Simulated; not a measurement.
# SiC (Moissanite): convergence and level of theory in optics

Aim: to see which settings the spectrum of SiC (Moissanite) depends on, and what each costs.

Method: DFT, PBE, plane-wave PAW, default files, scalar-relativistic, independent-particle optical response without local fields.

In doubt: masses and optical values from hybrid runs of this build are listed as unsure, which bears on optical spectra.

## Step 1: The structure

It takes space group P6_3mc (No. 186, hexagonal). The conventional cell has a = 3.076 Å, b = 3.076 Å, c = 5.048 Å, α = 90.00°, β = 90.00°, γ = 120.00°. Nearest to Si lie 4 C at 1.87 to 1.94 Å. Nearest to C lie 4 Si at 1.87 to 1.94 Å. Farther neighbours are not listed.

## Step 2: Spectrum

With the density converged, the vertical transitions are summed over the zone.

input.yaml reads:

```yaml
crystal:
  lattice:
    - [3.076, 0.0, 0.0]
    - [-1.538, 2.663894142, 0.0]
    - [0.0, 0.0, 5.048]
  atoms:
    - { symbol: Si, position: [0.6666666667, 0.3333333333, 0.5] }
    - { symbol: Si, position: [0.3333333333, 0.6666666667, 0.0] }
    - { symbol: C, position: [0.6666666667, 0.3333333333, 0.885] }
    - { symbol: C, position: [0.3333333333, 0.6666666667, 0.385] }
kpoints:
  mp_grid: { grid: [8, 8, 5] }
scf:
  occupations: { method: fixed }
hamiltonian:
  xc: pbe
  pseudopotentials: { kind: paw }
output:
  optics:
    e_range: [0, 20]
    de: 0.05
    sigma: 0.15
    nscf_kmesh: { grid: [12, 12, 5] }
    bands: { spectra_wanted_up_to: 20 }
```

Run with:

```sh
$ dft run input.yaml --threads 4 --pin off --max-ram 8192MiB --backend cpu --events-out ev --progress --plain --runs-dir out
```

Numbers of over 12 decimals in the logs are rounded to 6 here.

Log:

```text
[...]
Crystal: 4 atoms, lattice volume = 41.364 Å³
Basis set: ecut = 420 eV, 785 PW (Γ)
Bands: 12, of which v1, the nominal top of the filled ones, is band 8 counted from 1 (7 counted from 0)
[...]
Space group: P63mc (ITA 186), of the structure as read, at distance tolerance 3.5e-5 Å
k-points: 30 of 320 (time reversal used)
[...]
preconditioner: auto → none  [insulator: Δε(μ)=2.555 eV  Ē_g=11.913 eV  n_scr=2 (ndim 8)  ℏωp=23.1 eV  f_vac=0.000  ε∞_Penn≈4.8]
[...]
SCF 1 converged in 7 iterations: F = -1774.264962 eV  dr2 = 3.60e-12
[...]
SCF converged after 7 iterations
Free energy (F): -1774.264962 eV
[...]
Fermi energy:    9.784197 eV
[...]
(head of the table of spectra)
# eps_inf(xx yy zz) = 7.107651 7.107651 7.666958
# eps_inf_bands = all
# eps_inf_summed_bands(xx yy zz) = 7.080294 7.080294 7.639877
# eps_inf_completed(xx yy zz) = 7.107651 7.107651 7.666958
# k_sum = mesh_cells
# eps2_relative_error = 0.0005
# eps_inf_relative_error = 0.0037
# f_sum_n_eff(xx yy zz) = 13.545648 13.545648 13.464432 of n_electrons = 16.000000
# f_sum_n_eff_momentum_only(xx yy zz) = 15.789521 15.789521 15.806690
# n_bands = 31
# n_bands_set_by = photon_energy
# valid_up_to_ev = 27.312292
# evaluated_top_ev = 46.700000
# all_electron_strengths = true
# band_completion = completed
# lanczos_steps = 8
# wanted_up_to_ev = 20.000000
# change_inside_cells = 0.0011 (estimated)
```

It took 14 s on 4 threads of Arm Neoverse V2, shared host; peak memory 0.73 GiB; 55 s of CPU time.

Read-outs, printed or worked out from the files:

```
electronic dielectric constant ε∞, mean over x, y and z (by symmetry where fewer were run) : 7.294
absorption onset, first axis (α over 10⁴ cm⁻¹, or the direct gap if that lies higher)      : 4.648 eV
main peak of Im epsilon, first axis                                                        : 6.484 eV
least direct gap on the mesh                                                               : 4.079 eV
bands summed                                                                               : 31
spectra valid up to                                                                        : 27.31 eV
program's estimate of the k-sum error in Im epsilon                                        : 0.05 %
electrons in the f-sum                                                                     : 13.55
```

The Im ε has structure finer than the step of the table below, so its rows give means over 0.5 eV, whole bins alone (the curve runs from 0 to 20 eV). Peaks (eV: height): E ∥ x or y 6.50: 21.6; E ∥ z 6.50: 21.3, 7.40: 18.6.

The Im ε by photon energy; means over each step:

```tsv
photon energy (eV)	E ∥ x or y	E ∥ z
4.0	1.1e-4	4.0e-5
4.5	0.0795	0.456
5.0	1.52	7.33
5.5	4.51	11.1
6.0	14.3	16.2
6.5	21.2	19.9
7.0	17.9	14.7
7.5	12.4	16.9
8.0	12.9	11.9
8.5	11.8	9.59
9.0	10.0	8.89
9.5	7.91	6.20
10.0	6.05	5.05
10.5	4.73	4.34
11.0	3.85	3.67
11.5	3.38	3.16
12.0	2.90	2.72
12.5	2.42	2.34
13.0	2.05	1.94
13.5	1.72	1.62
14.0	1.43	1.32
14.5	1.23	1.10
15.0	1.06	0.915
15.5	0.904	0.795
16.0	0.776	0.694
16.5	0.656	0.627
17.0	0.560	0.579
17.5	0.488	0.518
18.0	0.425	0.446
18.5	0.384	0.379
19.0	0.336	0.336
19.5	0.269	0.325
```

## Step 3: Base functional on a coarse mesh, 7×7×4

To tell the functional's effect from that of the sum over k, the base functional is repeated as a sum at the points of a coarse mesh.

input.yaml, the sections that differ from step 2:

```yaml
kpoints:
  mp_grid: { grid: [5, 5, 3] }
scf:
  occupations: { method: fixed }
  n_extra_bands: 16
output:
  optics:
    e_range: [0, 12]
    de: 0.05
    sigma: 0.2
    nscf_kmesh: { grid: [7, 7, 4] }
    kdotp_interpolation: "off"
    bands: scf
# crystal, hamiltonian: as in step 2
```

Log:

```text
[...]
Crystal: 4 atoms, lattice volume = 41.364 Å³
Basis set: ecut = 420 eV, 785 PW (Γ)
Bands: 24, of which v1, the nominal top of the filled ones, is band 8 counted from 1 (7 counted from 0)
[...]
k-points: 10 of 75 (time reversal used)
[...]
SCF 1 converged in 7 iterations: F = -1774.224994 eV  dr2 = 2.24e-12
[...]
SCF converged after 7 iterations
Free energy (F): -1774.224994 eV
[...]
Fermi energy:    9.795841 eV
[...]
(head of the table of spectra)
# eps_inf(xx yy zz) = 7.274174 7.274174 7.544753
# eps_inf_bands = summed_by_request
# eps_inf_summed_bands(xx yy zz) = 7.274174 7.274174 7.544753
# k_sum = mesh_points (output.optics.kdotp_interpolation: off)
# eps_inf_relative_error = 0.0298
# f_sum_n_eff(xx yy zz) = 13.072742 13.072742 12.847343 of n_electrons = 16.000000
# f_sum_n_eff_momentum_only(xx yy zz) = 15.502202 15.502202 15.340519
# n_bands = 24
# valid_up_to_ev = 18.244633
# evaluated_top_ev = 37.050000
# all_electron_strengths = true
```

Elapsed: 1.2 s, on 4 threads; peak memory 0.42 GiB.

Read-outs, printed or worked out from the files:

```
electronic dielectric constant ε∞, mean over x, y and z (by symmetry where fewer were run) : 7.364
least direct gap on the mesh                                                               : 4.131 eV
bands summed                                                                               : 24
spectra valid up to                                                                        : 18.24 eV
electrons in the f-sum                                                                     : 13.07
```

The sum runs over mesh points 0.34 Å⁻¹ apart with no interpolation, so peaks are partly noise of the mesh and static values carry its error.

The runs together, line E ∥ x or y. Table of Im ε, E ∥ x or y by photon energy; read off at these points:

```tsv
photon energy (eV)	base run	base functional on a coarse mesh, 7×7×4
4.00	0	0
4.50	0.0201	0.148
5.00	1.47	1.52
5.50	4.25	3.80
6.00	14.7	23.3
6.20	19.2	36.7
6.50	21.6	14.5
7.00	18.7	13.0
7.50	12.2	12.6
8.00	13.1	14.9
8.50	11.7	4.56
9.00	9.99	8.99
9.50	7.83	9.17
10.00	6.01	10.2
10.50	4.71	6.32
11.00	3.83	3.34
11.50	3.39	3.01
12.00	2.90	1.31
12.50	2.41	-
13.00	2.04	-
13.50	1.72	-
14.00	1.42	-
14.50	1.22	-
15.00	1.07	-
15.50	0.903	-
16.00	0.776	-
16.50	0.654	-
17.00	0.559	-
17.50	0.486	-
18.00	0.424	-
18.50	0.387	-
19.00	0.337	-
19.50	0.267	-
20.00	0.232	-
```

ε∞ goes from 7.29 to 7.36 and the least direct gap goes from 4.08 to 4.13 eV, in 8.3 % of the base run's time. The lines are 0.2 eV wide here and 0.15 eV there, which moves peaks by itself. This run lacks the estimate for the higher bands; the summed bands alone gave 7.27 in the other.

## Step 4: Hybrid HSE06

A hybrid functional mixes in exact exchange, which opens the gap towards quasiparticle values at a higher cost.

This step: DFT, HSE06, plane-wave PAW, default files, scalar-relativistic, independent-particle optical response without local fields.

Edit input.yaml of step 3 so:

```diff
@@ -16,3 +16,3 @@
 hamiltonian:
-  xc: pbe
+  xc: hse06
   pseudopotentials: { kind: paw }
@@ -24,3 +24,2 @@
     nscf_kmesh: { grid: [7, 7, 4] }
-    kdotp_interpolation: "off"
     bands: scf
```

Log:

```text
[...]
Crystal: 4 atoms, lattice volume = 41.364 Å³
Basis set: ecut = 420 eV, 785 PW (Γ)
Bands: 24, of which v1, the nominal top of the filled ones, is band 8 counted from 1 (7 counted from 0)
[...]
k-points: 10 of 75 (time reversal used)
[...]
SCF 3 converged in 6 iterations: F = -1775.502302 eV  dr2 = 2.79e-12
[...]
Free energy (F): -1775.502302 eV
[...]
Fermi energy:    9.232596 eV
[...]
(head of the table of spectra)
# eps_inf(xx yy zz) = 5.966581 5.966581 6.225171
# eps_inf_bands = summed_by_request
# eps_inf_summed_bands(xx yy zz) = 5.966581 5.966581 6.225171
# k_sum = mesh_points (a hybrid's exchange is known at the k-points alone)
# f_sum_n_eff(xx yy zz) = 14.740973 14.740973 14.548852 of n_electrons = 16.000000
# f_sum_n_eff_momentum_only(xx yy zz) = 13.634977 13.634977 13.548899
# n_bands = 24
# valid_up_to_ev = 14.602268
# evaluated_top_ev = 40.600000
# all_electron_strengths = true
```

Elapsed: 1.9 min, on 4 threads; peak memory 0.78 GiB; 7.4 min of CPU time.

Numbers from this step:

- electronic dielectric constant ε∞, mean over x, y and z (by symmetry where fewer were run): 6.053
- least direct gap on the mesh: 5.245 eV
- spectra valid up to: 14.60 eV
- electrons in the f-sum: 14.74

The sum runs over mesh points 0.34 Å⁻¹ apart with no interpolation, so peaks are partly noise of the mesh and static values carry its error.

The Im ε, E ∥ x or y has structure finer than the step of the table below, so its rows give means over 0.5 eV, whole bins alone (the curve runs from 0 to 12 eV). Peaks (eV: height): yardstick 6.20: 36.7, 6.80: 19.1, 8.05: 15.2, 9.25: 12.0; hybrid HSE06 7.45: 29.8, 8.10: 16.5, 9.45: 14.3, 10.70: 11.2.

The runs together, line E ∥ x or y. Im ε, E ∥ x or y against photon energy; means over each step:

```tsv
photon energy (eV)	yardstick	hybrid HSE06
4.0	8.9e-5	0
4.5	0.333	0
5.0	2.04	0
5.5	5.08	0.0681
6.0	24.2	1.03
6.5	19.3	2.94
7.0	13.2	9.60
7.5	11.5	23.1
8.0	13.8	14.3
8.5	5.99	8.56
9.0	9.09	10.9
9.5	9.71	12.1
10.0	9.79	4.73
10.5	6.31	8.95
11.0	3.67	9.24
11.5	3.20	8.77
```

Against “base functional on a coarse mesh, 7×7×4”: ε∞ goes from 7.36 to 6.05 and the least direct gap goes from 4.13 to 5.24 eV, at 96 times that run's time.

## Step 5: Functional LDA

The cell stays as it is, so only the potential changes with the functional.

This step: DFT, LDA, plane-wave PAW, default files, scalar-relativistic, independent-particle optical response without local fields.

Edit input.yaml of step 4 so:

```diff
@@ -11,8 +11,7 @@
 kpoints:
-  mp_grid: { grid: [5, 5, 3] }
+  mp_grid: { grid: [8, 8, 5] }
 scf:
   occupations: { method: fixed }
-  n_extra_bands: 16
 hamiltonian:
-  xc: hse06
+  xc: lda
   pseudopotentials: { kind: paw }
@@ -20,6 +19,6 @@
   optics:
-    e_range: [0, 12]
+    e_range: [0, 20]
     de: 0.05
-    sigma: 0.2
-    nscf_kmesh: { grid: [7, 7, 4] }
-    bands: scf
+    sigma: 0.15
+    nscf_kmesh: { grid: [12, 12, 5] }
+    bands: { spectra_wanted_up_to: 20 }
```

Log:

```text
[...]
Crystal: 4 atoms, lattice volume = 41.364 Å³
Basis set: ecut = 420 eV, 785 PW (Γ)
Bands: 12, of which v1, the nominal top of the filled ones, is band 8 counted from 1 (7 counted from 0)
[...]
k-points: 30 of 320 (time reversal used)
[...]
SCF 1 converged in 8 iterations: F = -1704.345613 eV  dr2 = 1.16e-13
[...]
SCF converged after 8 iterations
Free energy (F): -1704.345613 eV
[...]
Fermi energy:    9.543221 eV
[...]
(head of the table of spectra)
# eps_inf(xx yy zz) = 7.227007 7.227007 7.774197
# eps_inf_bands = all
# eps_inf_summed_bands(xx yy zz) = 7.198964 7.198964 7.746383
# eps_inf_completed(xx yy zz) = 7.227007 7.227007 7.774197
# k_sum = mesh_cells
# eps2_relative_error = 0.0005
# eps_inf_relative_error = 0.0037
# f_sum_n_eff(xx yy zz) = 13.484896 13.484896 13.402143 of n_electrons = 16.000000
# f_sum_n_eff_momentum_only(xx yy zz) = 15.812834 15.812834 15.828090
# n_bands = 31
# n_bands_set_by = photon_energy
# valid_up_to_ev = 27.312201
# evaluated_top_ev = 46.350000
# all_electron_strengths = true
# band_completion = completed
# lanczos_steps = 8
# wanted_up_to_ev = 20.000000
# change_inside_cells = 0.0011 (estimated)
```

Wall time 14 s (4 threads); peak memory 0.73 GiB; 55 s of CPU time.

Numbers from this step:

| Property | Result |
| --- | --- |
| electronic dielectric constant ε∞, mean over x, y and z (by symmetry where fewer were run) | 7.409 |
| absorption onset, first axis (α over 10⁴ cm⁻¹, or the direct gap if that lies higher) | 4.573 eV |
| main peak of Im epsilon, first axis | 6.430 eV |
| least direct gap on the mesh | 3.984 eV |
| bands summed | 31 |
| spectra valid up to | 27.31 eV |
| electrons in the f-sum | 13.48 |

The runs together, line E ∥ x or y. Im ε, E ∥ x or y against photon energy; read off at these points:

```tsv
photon energy (eV)	base run	functional LDA
4.0	0	7.1e-5
4.5	0.0201	0.0592
5.0	1.47	1.76
5.5	4.25	4.91
6.0	14.7	16.8
6.5	21.6	21.9
7.0	18.7	17.4
7.5	12.2	12.4
8.0	13.1	13.3
8.5	11.7	11.3
9.0	9.99	9.88
9.5	7.83	7.47
10.0	6.01	5.77
10.5	4.71	4.51
11.0	3.83	3.74
11.5	3.39	3.27
12.0	2.90	2.81
12.5	2.41	2.37
13.0	2.04	1.98
13.5	1.72	1.66
14.0	1.42	1.38
14.5	1.22	1.19
15.0	1.07	1.04
15.5	0.903	0.881
16.0	0.776	0.760
16.5	0.654	0.632
17.0	0.559	0.552
17.5	0.486	0.481
18.0	0.424	0.410
18.5	0.387	0.384
19.0	0.337	0.319
19.5	0.267	0.257
20.0	0.232	0.228
```

ε∞ goes from 7.29 to 7.41, the least direct gap goes from 4.08 to 3.98 eV, the onset goes from 4.65 to 4.57 eV and the main peak goes from 6.48 to 6.43 eV, at about the same cost.

(Part 1 of 2 ends here.)

[Logs are printed without paths, hosts, clocks, repeated set-up lines and the standing remarks that a program may print on its own settings, such as how far it seeks lower states.]

[Hosts, paths, dates, database ids (printed as entryN), source tags and the programs' standing remarks are cut or masked in the printed files.]
